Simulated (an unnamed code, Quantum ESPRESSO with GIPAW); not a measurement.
## How far relaxation moves the shieldings of CF4

Aim: relax the atoms of CF4 and see how far that moves its NMR shieldings.

Main program and level: Quantum ESPRESSO with GIPAW 8.0dev (patched build); DFT, PBEsol, plane-wave PAW (pslibrary 1.0.0 recipes), relaxation.

## (1) The structure

It takes space group C2/c (No. 15, monoclinic). Conventional cell: a = 8.435 Å, b = 4.320 Å, c = 8.403 Å, α = 90.00°, β = 119.54°, γ = 90.00°. F has 1 C at 1.32 Å nearest. Nearest to F lie 1 C at 1.33 Å. C has 4 F at 1.32 to 1.33 Å nearest. Farther neighbours and most contacts between anions are not listed.

Structure file:

```cif
data_structure
_symmetry_space_group_name_H-M 'C2/c'
_symmetry_Int_Tables_number 15
_cell_length_a 8.4350
_cell_length_b 4.3200
_cell_length_c 8.4028
_cell_angle_alpha 90.000
_cell_angle_beta 119.536
_cell_angle_gamma 90.000
_cell_volume 266.40
loop_
_atom_site_label
_atom_site_type_symbol
_atom_site_symmetry_multiplicity
_atom_site_Wyckoff_symbol
_atom_site_fract_x
_atom_site_fract_y
_atom_site_fract_z
_atom_site_occupancy
F1 F 8 f 0.85800 0.75000 0.21400 1
F2 F 8 f 0.96100 0.39700 0.10600 1
C1 C 4 e 0.00000 0.57300 0.25000 1
```

## (2) Relaxing the atoms

The free atoms are relaxed at fixed cell.

Contents of relax.in:

```
&control
  calculation = 'relax'
  prefix = 'x'
  outdir = './tmp/'
  pseudo_dir = './'
  nstep = 50
  forc_conv_thr = 6.0d-04
  etot_conv_thr = 1.0d-05
/
&system
  ibrav = 0
  nat = 10
  ntyp = 2
  ecutwfc = 50
  ecutrho = 330
  nbnd = 32
/
&electrons
  conv_thr = 1.0d-08
  mixing_beta = 0.7
  electron_maxstep = 100
/
&ions
/
ATOMIC_SPECIES
  F 18.998 F.pbesol-n-kjpaw_psl.1.0.0-gipaw.UPF
  C 12.011 C.pbesol-n-kjpaw_psl.1.0.0-gipaw.UPF
CELL_PARAMETERS angstrom
  4.21750000 -2.16000000 0.00000000
  4.21750000 2.16000000 0.00000000
  -4.14229350 0.00000000 7.31089290
ATOMIC_POSITIONS crystal
  F 0.10800000 0.60800000 0.71400000
  F 0.39200000 0.89200000 0.78600000
  F 0.89200000 0.39200000 0.28600000
  F 0.60800000 0.10800000 0.21400000
  F 0.56400000 0.35800000 0.60600000
  F 0.64200000 0.43600000 0.89400000
  F 0.43600000 0.64200000 0.39400000
  F 0.35800000 0.56400000 0.10600000
  C 0.42700000 0.57300000 0.75000000
  C 0.57300000 0.42700000 0.25000000
K_POINTS automatic
  4 4 2 0 0 0
```

Started as:

```sh
$ mpirun -np 4 pw.x -nk 4 -in relax.in > relax.out
```

Log:

```text
using ibrav=0 with symmetry is DISCOURAGED, use correct ibrav instead

     bravais-lattice index     =            0
     lattice parameter (alat)  =       8.9544  a.u.
     unit-cell volume          =     898.8886 (a.u.)^3
     number of atoms/cell      =           10
     number of atomic types    =            2
     number of electrons       =        64.00
     number of Kohn-Sham states=           32
     kinetic-energy cutoff     =      50.0000  Ry
     charge density cutoff     =     330.0000  Ry
     scf convergence threshold =      1.0E-08
     mixing beta               =       0.7000
     number of iterations used =            8  plain     mixing
     energy convergence thresh.=      1.0E-05
     force convergence thresh. =      6.0E-04
     Exchange-correlation= SLA-PW-PSX-PSC
                           (   1   4  10   8   0   0   0)
     nstep                     =           50

     celldm(1)=   8.954372  celldm(2)=   0.000000  celldm(3)=   0.000000
     celldm(4)=   0.000000  celldm(5)=   0.000000  celldm(6)=   0.000000

     crystal axes: (cart. coord. in units of alat)
               a(1) = (   0.890059  -0.455845   0.000000 )
               a(2) = (   0.890059   0.455845   0.000000 )
               a(3) = (  -0.874187   0.000000   1.542887 )

     reciprocal axes: (cart. coord. in units 2 pi/alat)
               b(1) = (  0.561760 -1.096863  0.318289 )
               b(2) = (  0.561760  1.096863  0.318289 )
               b(3) = ( -0.000000  0.000000  0.648136 )

     PseudoPot. # 1 for F  read from file:
     ./F.pbesol-n-kjpaw_psl.1.0.0-gipaw.UPF

     PseudoPot. # 2 for C  read from file:
     ./C.pbesol-n-kjpaw_psl.1.0.0-gipaw.UPF

     atomic species   valence    mass     pseudopotential
     F                 7.00    18.99800     F ( 1.00)
     C                 4.00    12.01100     C ( 1.00)

      4 Sym. Ops., with inversion, found ( 2 have fractional translation)

   Cartesian axes

     site n.     atom                  positions (alat units)
         1        F      tau(   1) = (   0.0131124   0.2279226   1.1016214  )
         2        F      tau(   2) = (   0.4557244   0.2279226   1.2127092  )
         3        F      tau(   3) = (   0.8928182  -0.2279226   0.4412657  )
         4        F      tau(   4) = (   0.4502061  -0.2279226   0.3301778  )
         5        F      tau(   5) = (   0.2908768  -0.0939041   0.9349896  )
         6        F      tau(   6) = (   0.1779600  -0.0939041   1.3793410  )
         7        F      tau(   7) = (   0.6150538   0.0939041   0.6078975  )
         8        F      tau(   8) = (   0.7279706   0.0939041   0.1635460  )
         9        C      tau(   9) = (   0.2344184   0.0665534   1.1571653  )
        10        C      tau(  10) = (   0.6715122  -0.0665534   0.3857218  )

     number of k points=    14
                       cart. coord. in units 2pi/alat
        k(    1) = (   0.0000000   0.0000000   0.0000000), wk =   0.0625000
        k(    2) = (   0.0000000   0.0000000  -0.3240678), wk =   0.0625000
        k(    3) = (   0.1404401   0.2742158   0.0795723), wk =   0.2500000
        k(    4) = (   0.1404401   0.2742158  -0.2444955), wk =   0.2500000
        k(    5) = (  -0.2808802  -0.5484317  -0.1591445), wk =   0.1250000
        k(    6) = (  -0.2808802  -0.5484317  -0.4832123), wk =   0.1250000
        k(    7) = (   0.2808802  -0.0000000   0.1591445), wk =   0.1250000
        k(    8) = (   0.2808802  -0.0000000  -0.1649233), wk =   0.1250000
        k(    9) = (  -0.1404401  -0.8226475  -0.0795723), wk =   0.2500000
        k(   10) = (  -0.1404401  -0.8226475  -0.4036400), wk =   0.2500000
        k(   11) = (   0.0000000  -0.5484317   0.0000000), wk =   0.1250000
        k(   12) = (   0.0000000  -0.5484317  -0.3240678), wk =   0.1250000
        k(   13) = (  -0.5617605   0.0000000  -0.3182890), wk =   0.0625000
        k(   14) = (  -0.5617605   0.0000000  -0.6423568), wk =   0.0625000

     Dense  grid:    91009 G-vectors     FFT dimensions: (  54,  54,  96)

     Smooth grid:    42941 G-vectors     FFT dimensions: (  45,  45,  72)

     Check: negative core charge=   -0.000006

     Initial potential from superposition of free atoms

     starting charge      63.9999, renormalised to      64.0000
     Starting wfcs are   40 randomized atomic wfcs

     Self-consistent Calculation

     iteration #  1     ecut=    50.00 Ry     beta= 0.70
     Davidson diagonalization with overlap
     ethr =  1.00E-02,  avg # of iterations =  2.0

     total energy              =    -506.03380320 Ry
     estimated scf accuracy    <       0.90010695 Ry

     iteration #  2     ecut=    50.00 Ry     beta= 0.70
     Davidson diagonalization with overlap
     ethr =  1.41E-03,  avg # of iterations =  4.0

     total energy              =    -506.31935002 Ry
     estimated scf accuracy    <       0.90909396 Ry

     iteration #  3     ecut=    50.00 Ry     beta= 0.70
     Davidson diagonalization with overlap
     ethr =  1.41E-03,  avg # of iterations =  2.0

     total energy              =    -506.45801472 Ry
     estimated scf accuracy    <       0.02279618 Ry

     iteration #  4     ecut=    50.00 Ry     beta= 0.70
     Davidson diagonalization with overlap
     ethr =  3.56E-05,  avg # of iterations =  5.0

[...]
End of self-consistent calculation
     [one-electron energies left out]

!    total energy              =    -506.49467257 Ry
     total all-electron energy =     -1745.476778 Ry
[...]
The total energy is the sum of the following terms:
     one-electron contribution =    -296.77758626 Ry
     hartree contribution      =     178.30931454 Ry
     xc contribution           =     -84.30903213 Ry
     ewald contribution        =    -206.15838531 Ry
     one-center paw contrib.   =     -97.55898341 Ry

     convergence has been achieved in   7 iterations

     Forces acting on atoms (cartesian axes, Ry/au):

[...]
Total force =     0.002238     Total SCF correction =     0.000018
     Energy error            =      1.6E-05 Ry
     Gradient error          =      6.0E-04 Ry/Bohr

     number of scf cycles    =  14
     number of bfgs steps    =  13

     energy             old  =    -506.4946566087 Ry
     energy             new  =    -506.4946725745 Ry

     CASE: energy            _new < energy            _old

     new trust radius        =       0.0016054117 bohr
     new conv_thr            =            1.0E-10 Ry

ATOMIC_POSITIONS (crystal)
[...]
XML data file
     NEW-OLD atomic charge density approx. for the potential

     Check: negative core charge=   -0.000006

     Self-consistent Calculation

[...]
Threshold (ethr) on eigenvalues was too large:
     Diagonalizing with lowered threshold

[...]
End of self-consistent calculation
     [one-electron energies left out]

!    total energy              =    -506.49467788 Ry
     total all-electron energy =     -1745.476784 Ry
[...]
The total energy is the sum of the following terms:
     one-electron contribution =    -296.70889320 Ry
     hartree contribution      =     178.27593805 Ry
     xc contribution           =     -84.30721417 Ry
     ewald contribution        =    -206.19553997 Ry
     one-center paw contrib.   =     -97.55896859 Ry

     convergence has been achieved in   6 iterations

     Forces acting on atoms (cartesian axes, Ry/au):

[...]
Total force =     0.001730     Total SCF correction =     0.000011
     Energy error            =      5.3E-06 Ry
     Gradient error          =      6.4E-04 Ry/Bohr

     number of scf cycles    =  15
     number of bfgs steps    =  14

     energy             old  =    -506.4946725745 Ry
     energy             new  =    -506.4946778787 Ry

     CASE: energy            _new < energy            _old

     new trust radius        =       0.0017659529 bohr
     new conv_thr            =            1.0E-10 Ry

ATOMIC_POSITIONS (crystal)
[...]
XML data file
     NEW-OLD atomic charge density approx. for the potential

     Check: negative core charge=   -0.000006

     Self-consistent Calculation

[...]
Threshold (ethr) on eigenvalues was too large:
     Diagonalizing with lowered threshold

[...]
total energy              =    -506.49468174 Ry
[...]
iteration #  2     ecut=    50.00 Ry     beta= 0.70
     Davidson diagonalization with overlap
     ethr =  4.37E-09,  avg # of iterations =  2.0

     total energy              =    -506.49468205 Ry
     estimated scf accuracy    <       0.00000081 Ry

     iteration #  3     ecut=    50.00 Ry     beta= 0.70
     Davidson diagonalization with overlap
     ethr =  1.26E-09,  avg # of iterations =  2.0

     total energy              =    -506.49468225 Ry
     estimated scf accuracy    <       0.00000008 Ry

     iteration #  4     ecut=    50.00 Ry     beta= 0.70
     Davidson diagonalization with overlap
     ethr =  1.21E-10,  avg # of iterations =  2.0

     total energy              =    -506.49468225 Ry
     estimated scf accuracy    <          3.8E-09 Ry

     iteration #  5     ecut=    50.00 Ry     beta= 0.70
     Davidson diagonalization with overlap
     ethr =  5.88E-12,  avg # of iterations =  2.9

     total energy              =    -506.49468225 Ry
     estimated scf accuracy    <          5.2E-10 Ry

     iteration #  6     ecut=    50.00 Ry     beta= 0.70
     Davidson diagonalization with overlap
     ethr =  8.18E-13,  avg # of iterations =  2.0

     End of self-consistent calculation
     [one-electron energies left out]

!    total energy              =    -506.49468225 Ry
     total all-electron energy =     -1745.476788 Ry
     estimated scf accuracy    <          3.2E-11 Ry

     The total energy is the sum of the following terms:
     one-electron contribution =    -296.70480451 Ry
     hartree contribution      =     178.27406067 Ry
     xc contribution           =     -84.30706974 Ry
     ewald contribution        =    -206.19790065 Ry
     one-center paw contrib.   =     -97.55896803 Ry

     convergence has been achieved in   6 iterations

     Forces acting on atoms (cartesian axes, Ry/au):

[...]
atom    6 type  1   force =    -0.00019284   -0.00008737   -0.00010166
     atom    7 type  1   force =    -0.00019284    0.00008737   -0.00010166
     atom    8 type  1   force =     0.00019284    0.00008737    0.00010166
     atom    9 type  2   force =     0.00000000   -0.00030022    0.00000000
     atom   10 type  2   force =    -0.00000000    0.00030022   -0.00000000

     Total force =     0.001289     Total SCF correction =     0.000007
     Energy error            =      4.4E-06 Ry
     Gradient error          =      4.0E-04 Ry/Bohr

     bfgs converged in  16 scf cycles and  15 bfgs steps
     (criteria: energy <  1.0E-05 Ry, force <  6.0E-04 Ry/Bohr)

     End of BFGS Geometry Optimization

     Final energy             =    -506.4946822537 Ry

     File ./tmp/x.bfgs deleted, as requested
Begin final coordinates

ATOMIC_POSITIONS (crystal)
[...]
F                0.7041174926        0.4298513057        0.8982220343
F                0.4298513057        0.7041174926        0.3982220343
F                0.2958825074        0.5701486943        0.1017779657
C                0.4584153223        0.5415846777        0.7500000000
C                0.5415846777        0.4584153223        0.2500000000
End final coordinates

     XML data file, charge density, pseudopotentials, collected wavefunctions

   JOB DONE.
```

The job ended after 3.7 min (4 MPI ranks of Arm Neoverse V2, shared host; peak memory 0.56 GiB).

Relaxation path:

```csv
step,energy less that of the first step (eV),largest force (eV/Å)
1,0.0000,0.5529
2,-0.0317,0.3868
3,-0.0477,0.2096
4,-0.0579,0.1949
5,-0.0659,0.1822
6,-0.0755,0.2122
7,-0.0898,0.2861
8,-0.1102,0.3692
9,-0.1374,0.4097
10,-0.1653,0.3406
11,-0.1827,0.2293
12,-0.1913,0.0856
13,-0.1923,0.0386
14,-0.1925,0.0220
15,-0.1926,0.0173
16,-0.1927,0.0144
```

The atoms that moved most (Å):

```csv
atom,dx,dy,dz,length
F7,0.219,0.147,0.031,0.265
F6,0.219,-0.147,0.031,0.265
F8,-0.219,0.147,-0.031,0.265
F5,-0.219,-0.147,-0.031,0.265
F4,-0.037,0.127,0.204,0.244
F1,-0.037,-0.127,0.204,0.244
F2,0.037,-0.127,-0.204,0.244
F3,0.037,0.127,-0.204,0.244
```

The relaxed structure:

```xyz
10
Lattice="4.2175 -2.1600 0.0000 4.2175 2.1600 0.0000 -4.1423 0.0000 7.3109" Properties=species:S:1:pos:R:3 pbc="T T T"
F     0.0247    0.9530    5.4244
F     2.1968    0.9530    5.5420
F     4.2680   -0.9530    1.8865
F     2.0959   -0.9530    1.7689
F     1.1597   -0.5924    4.3995
F     1.0618   -0.5924    6.5668
F     3.1330    0.5924    2.9114
F     3.2309    0.5924    0.7441
C     1.1108    0.1796    5.4832
C     3.1819   -0.1796    1.8277
```

The relaxation ends 19 meV an atom lower, with a largest force of 0.014 eV/Å.

## (3) Shieldings on the relaxed structure

The current that a uniform magnetic field induces gives the shielding at each nucleus.

pw.x and gipaw.x (a patched development version of Quantum ESPRESSO), PBEsol, 55 Ry, mesh 4×4×2.

Contents of nmr.in:

```
&inputgipaw
  job = 'nmr'
  prefix = 'x'
  tmp_dir = './tmp/'
  restart_mode = 'from_scratch'
  verbosity = 'low'
  q_gipaw = 0.01
  spline_ps = .true.
  conv_threshold = 1.0d-11
  use_nmr_macroscopic_shape = .false.
  pawproj(1) = .true.
  pawproj(2) = .true.
/
```

Started as:

```sh
$ mpirun -np 4 gipaw.x -in nmr.in > nmr.out
```

Log:

```text
[banner, memory and clock lines left out]
[a note of our patched build left out]

     Parallelizing q-star over 1 images

     IMPORTANT: XC functional enforced from input :
     Exchange-correlation= PBESOL
                           (   1   4  10   8   0   0   0)
     Any further DFT definition will be discarded
     Please, verify this is what you really want

     Check: negative core charge=   -0.000006
[...]
alpha_pv=     49.0564 eV

     spline_ps is .false., expect some extrapolation errors

     q-space interpolation up to    66.00 Rydberg

     GIPAW job: nmr
     NMR macroscopic correction: no
[...]
Computing the magnetic susceptibility     isolve=0    ethr=  0.1000E-10
     Starting from scratch
     k-point #    1 of    14      pool #  1    cpu time:       0.5
[...]
End of magnetic susceptibility calculation

     f-sum rule (1st term):
           -53.2420         -0.0000         -0.0037
            -0.0000        -53.2451          0.0000
            -0.0037         -0.0000        -53.2401

[...]
Atom  1  F   pos: (  0.005218  0.201119  1.144755)  Total sigma:         201.49
[...]
F       1    anisotropy:    165.23    eta:    0.0314
[...]
Atom  2  F   pos: (  0.463619  0.201119  1.169576)  Total sigma:         201.49
[...]
Atom  3  F   pos: (  0.900712 -0.201119  0.398132)  Total sigma:         201.49
[...]
Atom  4  F   pos: (  0.442312 -0.201119  0.373311)  Total sigma:         201.49
[...]
Atom  5  F   pos: (  0.244752 -0.125023  0.928475)  Total sigma:         198.73
[...]
F       5    anisotropy:    159.60    eta:    0.0151
[...]
Atom  6  F   pos: (  0.224085 -0.125023  1.385855)  Total sigma:         198.73
[...]
Atom  7  F   pos: (  0.661178  0.125023  0.614412)  Total sigma:         198.73
[...]
Atom  8  F   pos: (  0.681846  0.125023  0.157032)  Total sigma:         198.73
[...]
Atom  9  C   pos: (  0.234418  0.037912  1.157165)  Total sigma:          30.37
[...]
C       9    anisotropy:      1.11    eta:    0.1449
[...]
Atom 10  C   pos: (  0.671512 -0.037912  0.385722)  Total sigma:          30.37
[...]
```

Wall time 5 min (4 MPI ranks); peak memory 0.4 GiB; 20 min of CPU time.

Before and after:

```csv
site,atom no.,mean bond before (Å),after (Å),σ_iso before (ppm),after (ppm)
F(1),1,1.324,1.335,208.7,201.5
F(2),5,1.326,1.331,200.6,198.7
C,9,1.325,1.333,33.0,30.4
```

## (4) What came out

| Quantity | Value |
| --- | --- |
| σ_iso of F(1) | 201.5 ppm |
| σ_iso of F(2) | 198.7 ppm |
| σ_iso of C | 30.4 ppm |

In words: The largest change of shielding is -7.2 ppm, on F(1). The largest move of an atom is 0.265 Å in the cell's frame. Groups such as CF4 often reorient fast at room temperature, which averages anisotropies and couplings that this rigid-lattice calculation keeps whole. This build of gipaw.x prints that it is not audited and that its numbers are no references by themselves. The session's other runs are not shown; 0 of its 12 runs failed.

[Banner, clock, file and message-heading lines were taken out of the pw.x and gipaw.x logs.]

[Logs are printed without paths, hosts, clocks, repeated set-up lines and the standing remarks that a program may print on its own settings, such as how far it seeks lower states.]

[Hosts, paths, dates, database ids (printed as entryN), source tags and the programs' standing remarks are cut or masked in the printed files.]
